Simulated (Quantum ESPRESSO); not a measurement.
# Phonon transport in RbCl (Fm-3m) with pw.x and phono3py, part 2 of 5

How well does the lattice of RbCl conduct heat, and how do the transport settings change the answer?

Measurements to reproduce:
- thermal conductivity 2.8 W/m/K near room temperature (given in “Combining the AFLOW GIBBS and Elastic Libraries to efficiently and robustly screen thermo-mechanical properties of solids”, 2017, arXiv:1611.05714)

Quantum ESPRESSO 7.5; DFT PBE, scalar-relativistic, plane waves, GBRV ultrasoft pseudopotentials.

So far. Step 2 (Probe on a coarse mesh): The start is under 1.1 GPa at this level and looks like an insulator or semiconductor on this mesh.

The database entry behind the starting cell differs from later determinations by our own check (about 0.5 % short), so it need not match the best structure at ambient conditions.

**3. Finding the static equilibrium**

The vibrations must be taken about the equilibrium of this functional, not about the starting cell, so the structure is relaxed.

Input file relax.in:

```
 &control
    calculation='vc-relax',
    prefix='x',
    outdir='./tmp',
    pseudo_dir='./pseudo',
    tprnfor=.true.,
    tstress=.true.,
    forc_conv_thr=2.0d-05,
    etot_conv_thr=1.0d-07,
    nstep=40,
 /
 &system
    ibrav=0,
    nat=2,
    ntyp=2,
    ecutwfc=40.0,
    ecutrho=240.0,
    occupations='fixed',
    nbnd=10,
 /
 &electrons
    conv_thr=1.0d-11,
    mixing_beta=0.7,
    electron_maxstep=100,
 /
 &ions
 /
 &cell
    press_conv_thr=0.1,
 /
ATOMIC_SPECIES
 Rb     85.4678  Rb.upf
 Cl     35.4500  Cl.upf
CELL_PARAMETERS angstrom
     0.000000000    3.274000000    3.274000000
     3.274000000    0.000000000    3.274000000
     3.274000000    3.274000000    0.000000000
ATOMIC_POSITIONS crystal
 Rb     0.000000000   0.000000000   0.000000000
 Cl     0.500000000   0.500000000   0.500000000
K_POINTS automatic
 6 6 6 0 0 0
```

On the command line:

```console
OMP_NUM_THREADS=1 mpirun -n 8 pw.x -nk 8 -in relax.in > relax.out
```

Output:

```text
[banner, memory and clock lines left out]
Program PWSCF v.7.5

     Message from routine setup:
     using ibrav=0 with symmetry is DISCOURAGED, use correct ibrav instead

     G-vector sticks info

     bravais-lattice index     =            0
     lattice parameter (alat)  =       8.7497  a.u.
     unit-cell volume          =     473.6555 (a.u.)^3
     number of atoms/cell      =            2
     number of atomic types    =            2
     number of electrons       =        16.00
     number of Kohn-Sham states=           10
     kinetic-energy cutoff     =      40.0000  Ry
     charge density cutoff     =     240.0000  Ry
     scf convergence threshold =      1.0E-11
     mixing beta               =       0.7000
     number of iterations used =            8  plain     mixing
     energy convergence thresh.=      1.0E-07
     force convergence thresh. =      2.0E-05
     press convergence thresh. =      1.0E-01
     Exchange-correlation=  SLA  PW   PBX  PBC
                           (   1   4   3   4   0   0   0)
     nstep                     =           40

     celldm(1)=   8.749687  celldm(2)=   0.000000  celldm(3)=   0.000000
     celldm(4)=   0.000000  celldm(5)=   0.000000  celldm(6)=   0.000000

     crystal axes: (cart. coord. in units of alat)
               a(1) = (   0.000000   0.707107   0.707107 )
               a(2) = (   0.707107   0.000000   0.707107 )
               a(3) = (   0.707107   0.707107   0.000000 )

     reciprocal axes: (cart. coord. in units 2 pi/alat)
               b(1) = ( -0.707107  0.707107  0.707107 )
               b(2) = (  0.707107 -0.707107  0.707107 )
               b(3) = (  0.707107  0.707107 -0.707107 )

     PseudoPot. # 1 for Rb read from file:
     ./pseudo/Rb.upf
     Pseudo is Ultrasoft + core correction, Zval =  9.0
     Using radial grid of  881 points,  6 beta functions with:
                l(1) =   0
                l(2) =   0
                l(3) =   1
                l(4) =   1
                l(5) =   2
                l(6) =   2
     Q(r) pseudized with  8 coefficients,  rinner =    1.900   1.900   1.900
                                                       1.900   1.900

     PseudoPot. # 2 for Cl read from file:
     ./pseudo/Cl.upf
     Pseudo is Ultrasoft + core correction, Zval =  7.0
     Using radial grid of  909 points,  6 beta functions with:
                l(1) =   0
                l(2) =   0
                l(3) =   1
                l(4) =   1
                l(5) =   2
                l(6) =   2
     Q(r) pseudized with  8 coefficients,  rinner =    1.300   1.300   1.300
                                                       1.300   1.300

     atomic species   valence    mass     pseudopotential
     Rb                9.00    85.46780     Rb( 1.00)
     Cl                7.00    35.45000     Cl( 1.00)

     48 Sym. Ops., with inversion, found

   Cartesian axes

     site n.     atom                  positions (alat units)
         1        Rb     tau(   1) = (   0.0000000   0.0000000   0.0000000  )
         2        Cl     tau(   2) = (   0.7071068   0.7071068   0.7071068  )

     number of k points=    16
                       cart. coord. in units 2pi/alat
        k(    1) = (   0.0000000   0.0000000   0.0000000), wk =   0.0092593
        k(    2) = (   0.1178511   0.1178511  -0.1178511), wk =   0.0740741
        k(    3) = (   0.2357023   0.2357023  -0.2357023), wk =   0.0740741
        k(    4) = (  -0.3535534  -0.3535534   0.3535534), wk =   0.0370370
        k(    5) = (   0.2357023   0.0000000  -0.0000000), wk =   0.0555556
        k(    6) = (   0.3535534   0.1178511  -0.1178511), wk =   0.2222222
        k(    7) = (  -0.2357023  -0.4714045   0.4714045), wk =   0.2222222
        k(    8) = (  -0.1178511  -0.3535534   0.3535534), wk =   0.2222222
        k(    9) = (   0.0000000  -0.2357023   0.2357023), wk =   0.1111111
        k(   10) = (   0.4714045   0.0000000  -0.0000000), wk =   0.0555556
        k(   11) = (  -0.1178511  -0.5892557   0.5892557), wk =   0.2222222
        k(   12) = (  -0.0000000  -0.4714045   0.4714045), wk =   0.1111111
        k(   13) = (  -0.7071068   0.0000000   0.0000000), wk =   0.0277778
        k(   14) = (  -0.2357023  -0.4714045   0.7071068), wk =   0.2222222
        k(   15) = (  -0.1178511  -0.3535534   0.5892557), wk =   0.2222222
        k(   16) = (  -0.7071068   0.2357023   0.0000000), wk =   0.1111111

     Dense  grid:    29627 G-vectors     FFT dimensions: (  45,  45,  45)

     Smooth grid:    16361 G-vectors     FFT dimensions: (  36,  36,  36)

     Initial potential from superposition of free atoms

     starting charge      15.4945, renormalised to      16.0000

     negative rho (up, down):  8.966E-02 0.000E+00
     Starting wfcs are   14 randomized atomic wfcs

     per-process dynamical memory:    36.2 Mb

     Self-consistent Calculation

     iteration #  1     ecut=    40.00 Ry     beta= 0.70
     Davidson diagonalization with overlap
     ethr =  1.00E-02,  avg # of iterations =  2.9

     Threshold (ethr) on eigenvalues was too large:
     Diagonalizing with lowered threshold

     Davidson diagonalization with overlap
     ethr =  4.86E-04,  avg # of iterations =  1.2

     negative rho (up, down):  8.608E-02 0.000E+00

     total energy              =     -86.70854677 Ry
     estimated scf accuracy    <       0.07898769 Ry

     iteration #  2     ecut=    40.00 Ry     beta= 0.70
     Davidson diagonalization with overlap
     ethr =  4.94E-04,  avg # of iterations =  2.3

     negative rho (up, down):  8.659E-02 0.000E+00

     total energy              =     -86.73108601 Ry
     estimated scf accuracy    <       0.01713670 Ry

     iteration #  3     ecut=    40.00 Ry     beta= 0.70
     Davidson diagonalization with overlap
     ethr =  1.07E-04,  avg # of iterations =  2.0

     negative rho (up, down):  8.674E-02 0.000E+00

     total energy              =     -86.73442780 Ry
     estimated scf accuracy    <       0.00038586 Ry

     iteration #  4     ecut=    40.00 Ry     beta= 0.70
     Davidson diagonalization with overlap
     ethr =  2.41E-06,  avg # of iterations =  4.7

     negative rho (up, down):  8.664E-02 0.000E+00

     total energy              =     -86.73449828 Ry
     estimated scf accuracy    <       0.00002048 Ry

     iteration #  5     ecut=    40.00 Ry     beta= 0.70
     Davidson diagonalization with overlap
     ethr =  1.28E-07,  avg # of iterations =  2.4

     negative rho (up, down):  8.659E-02 0.000E+00

     total energy              =     -86.73450250 Ry
     estimated scf accuracy    <       0.00000032 Ry

[...]
l(1) =   0
                l(2) =   0
                l(3) =   1
                l(4) =   1
                l(5) =   2
                l(6) =   2
     Q(r) pseudized with  8 coefficients,  rinner =    1.900   1.900   1.900
[...]
PseudoPot. # 2 for Cl read from file:
     ./pseudo/Cl.upf
     Pseudo is Ultrasoft + core correction, Zval =  7.0
     Using radial grid of  909 points,  6 beta functions with:
                l(1) =   0
                l(2) =   0
                l(3) =   1
                l(4) =   1
                l(5) =   2
                l(6) =   2
     Q(r) pseudized with  8 coefficients,  rinner =    1.300   1.300   1.300
[...]
atomic species   valence    mass     pseudopotential
     Rb                9.00    85.46780     Rb( 1.00)
     Cl                7.00    35.45000     Cl( 1.00)

     48 Sym. Ops., with inversion, found

   Cartesian axes

     site n.     atom                  positions (alat units)
         1        Rb     tau(   1) = (   0.0000000   0.0000000   0.0000000  )
         2        Cl     tau(   2) = (   0.7231211   0.7231211   0.7231211  )

     number of k points=    16
                       cart. coord. in units 2pi/alat
[...]
k(    9) = (  -0.0000000  -0.2304824   0.2304824), wk =   0.1111111
        k(   10) = (   0.4609647  -0.0000000   0.0000000), wk =   0.0555556
        k(   11) = (  -0.1152412  -0.5762059   0.5762059), wk =   0.2222222
        k(   12) = (  -0.0000000  -0.4609647   0.4609647), wk =   0.1111111
        k(   13) = (  -0.6914471   0.0000000  -0.0000000), wk =   0.0277778
        k(   14) = (  -0.2304824  -0.4609647   0.6914471), wk =   0.2222222
        k(   15) = (  -0.1152412  -0.3457236   0.5762059), wk =   0.2222222
        k(   16) = (  -0.6914471   0.2304824  -0.0000000), wk =   0.1111111

     Dense  grid:    31879 G-vectors     FFT dimensions: (  45,  45,  45)

     Smooth grid:    17261 G-vectors     FFT dimensions: (  40,  40,  40)

     Initial potential from superposition of free atoms

     starting charge      15.4945, renormalised to      16.0000

[...]
Starting wfcs are   14 randomized atomic wfcs

     per-process dynamical memory:    39.5 Mb

     Self-consistent Calculation

[...]
total energy              =     -86.73560153 Ry
[...]
iteration #  4     ecut=    40.00 Ry     beta= 0.70
     Davidson diagonalization with overlap
     ethr =  2.95E-06,  avg # of iterations =  2.6

[...]
total energy              =     -86.73569088 Ry
     estimated scf accuracy    <       0.00002595 Ry

     iteration #  5     ecut=    40.00 Ry     beta= 0.70
     Davidson diagonalization with overlap
     ethr =  1.62E-07,  avg # of iterations =  2.1

[...]
total energy              =     -86.73569425 Ry
     estimated scf accuracy    <       0.00000060 Ry

     iteration #  6     ecut=    40.00 Ry     beta= 0.70
     Davidson diagonalization with overlap
     ethr =  3.78E-09,  avg # of iterations =  4.0

     negative rho (up, down):  8.757E-02 0.000E+00

     total energy              =     -86.73569459 Ry
     estimated scf accuracy    <       0.00000008 Ry

     iteration #  7     ecut=    40.00 Ry     beta= 0.70
     Davidson diagonalization with overlap
     ethr =  5.04E-10,  avg # of iterations =  2.6

     negative rho (up, down):  8.756E-02 0.000E+00

     total energy              =     -86.73569460 Ry
     estimated scf accuracy    <          2.3E-09 Ry

     iteration #  8     ecut=    40.00 Ry     beta= 0.70
     Davidson diagonalization with overlap
     ethr =  1.43E-11,  avg # of iterations =  3.4

     negative rho (up, down):  8.756E-02 0.000E+00

     total energy              =     -86.73569460 Ry
     estimated scf accuracy    <          2.7E-10 Ry

     iteration #  9     ecut=    40.00 Ry     beta= 0.70
     Davidson diagonalization with overlap
     ethr =  1.66E-12,  avg # of iterations =  2.6

     negative rho (up, down):  8.756E-02 0.000E+00

     total energy              =     -86.73569460 Ry
     estimated scf accuracy    <          2.1E-12 Ry

     iteration # 10     ecut=    40.00 Ry     beta= 0.70
     Davidson diagonalization with overlap
     ethr =  1.00E-13,  avg # of iterations =  2.9

     negative rho (up, down):  8.756E-02 0.000E+00

     total energy              =     -86.73569460 Ry
     estimated scf accuracy    <          4.4E-13 Ry

     iteration # 11     ecut=    40.00 Ry     beta= 0.70
     Davidson diagonalization with overlap
     ethr =  1.00E-13,  avg # of iterations =  1.0

     negative rho (up, down):  8.756E-02 0.000E+00

     End of self-consistent calculation

          k = 0.0000 0.0000 0.0000 (  2109 PWs)   bands (ev):

[...]
k = 0.1152 0.1152-0.1152 (  2151 PWs)   bands (ev):

[...]
k = 0.2305 0.2305-0.2305 (  2151 PWs)   bands (ev):

[...]
k =-0.3457-0.3457 0.3457 (  2138 PWs)   bands (ev):

[...]
k = 0.2305-0.0000 0.0000 (  2145 PWs)   bands (ev):

[...]
k = 0.3457 0.1152-0.1152 (  2151 PWs)   bands (ev):

[...]
k =-0.2305-0.4610 0.4610 (  2161 PWs)   bands (ev):

[...]
k =-0.1152-0.3457 0.3457 (  2160 PWs)   bands (ev):

[...]
k =-0.0000-0.2305 0.2305 (  2149 PWs)   bands (ev):

   -23.3103 -11.2355  -7.4056  -7.3602  -7.3464   0.2624   0.5367   0.6525
     6.9076   8.2954

          k = 0.4610-0.0000 0.0000 (  2181 PWs)   bands (ev):

   -23.3056 -11.2027  -7.4516  -7.4235  -7.4235   0.2695   0.6494   0.6494
     7.2758   7.5675

          k =-0.1152-0.5762 0.5762 (  2161 PWs)   bands (ev):

   -23.3026 -11.1940  -7.5205  -7.4267  -7.4227   0.3552   0.5234   0.5866
     7.3712   8.5373

          k =-0.0000-0.4610 0.4610 (  2185 PWs)   bands (ev):

   -23.3025 -11.2139  -7.5109  -7.4019  -7.3895   0.2418   0.4881   0.4907
     8.0151   8.9156

          k =-0.6914 0.0000-0.0000 (  2200 PWs)   bands (ev):

   -23.3018 -11.1708  -7.5718  -7.4443  -7.4443   0.4167   0.6343   0.6343
     6.9765   8.5679

          k =-0.2305-0.4610 0.6914 (  2166 PWs)   bands (ev):

   -23.3045 -11.2196  -7.4526  -7.4336  -7.3684   0.2125   0.4867   0.5838
     7.8648   8.0458

          k =-0.1152-0.3457 0.5762 (  2176 PWs)   bands (ev):

   -23.3025 -11.2139  -7.4752  -7.4702  -7.3569   0.2430   0.4878   0.4898
     8.3345   8.3952

          k =-0.6914 0.2305-0.0000 (  2174 PWs)   bands (ev):

   -23.3017 -11.1908  -7.5400  -7.4763  -7.3775   0.4145   0.4545   0.5612
     7.6213   9.1382

     highest occupied, lowest unoccupied level (ev):     0.7383    5.5771

!    total energy              =     -86.73569460 Ry
     estimated scf accuracy    <          1.1E-14 Ry

     The total energy is the sum of the following terms:
     one-electron contribution =     -22.47449924 Ry
     hartree contribution      =      16.30768802 Ry
     xc contribution           =     -22.61655885 Ry
     ewald contribution        =     -57.95232454 Ry

     convergence has been achieved in  11 iterations

     negative rho (up, down):  8.756E-02 0.000E+00

     Forces acting on atoms (cartesian axes, Ry/au):

     atom    1 type  1   force =    -0.00000000    0.00000000   -0.00000000
     atom    2 type  2   force =     0.00000000   -0.00000000    0.00000000

     Total force =     0.000000     Total SCF correction =     0.000000

     Computing stress (Cartesian axis) and pressure

     negative rho (up, down):  8.756E-02 0.000E+00
          total   stress  (Ry/bohr**3)                   (kbar)     P=        0.03
   0.00000021  -0.00000000   0.00000000            0.03       -0.00        0.00
  -0.00000000   0.00000021   0.00000000           -0.00        0.03        0.00
   0.00000000   0.00000000   0.00000021            0.00        0.00        0.03

     XML data file, charge density, pseudopotentials, collected wavefunctions
```

Run time: 18 s. Hardware: 8 MPI ranks of Arm Neoverse V1, shared host; 2.3 min of CPU time.

Step by step:

```tsv
step	energy less that of the first step (eV)	largest force (eV/Å)	volume (Å³)
1	0.0000	0.0000	70.19
2	-0.0027	0.0000	70.59
3	-0.0054	0.0000	71.04
4	-0.0089	0.0000	71.72
5	-0.0127	0.0000	72.74
6	-0.0158	0.0000	74.29
7	-0.0161	0.0000	75.02
8	-0.0161	0.0000	75.07
9	-0.0162	0.0000	75.07
```

```tsv
conventional cell, symmetrised	before	after	change
a (Å)	6.548	6.696	+2.3 %
b (Å)	6.548	6.696	+2.3 %
c (Å)	6.548	6.696	+2.3 %
volume (Å³/atom)	35.09	37.53	+6.9 %
```

The relaxed structure:

```xyz
2
Lattice="0.0000 3.3481 3.3481 3.3481 0.0000 3.3481 3.3481 3.3481 0.0000" Properties=species:S:1:pos:R:3 pbc="T T T"
Rb    0.0000    0.0000    0.0000
Cl    3.3481    3.3481    3.3481
```

This step gave:

| Item | Value |
| --- | --- |
| volume per atom | 37.53 Å³ |
| pressure | 0.003000 GPa |
| gap on the k-mesh | 4.839 eV |

After the last step pw.x solved the final cell once more on a basis chosen for it, which moves the energy without moving the atoms.

(Continued in part 3 of 5.)

[Logs are printed without paths, hosts, clocks, repeated set-up lines and the standing remarks that a program may print on its own settings, such as how far it seeks lower states.]

[Hosts, paths, dates, database ids (printed as entryN), source tags and the programs' standing remarks are cut or masked in the printed files.]

[A step with changed settings may run another functional than the one named; its input shows which.]

[Of the runs on displaced cells, only some may be shown.]
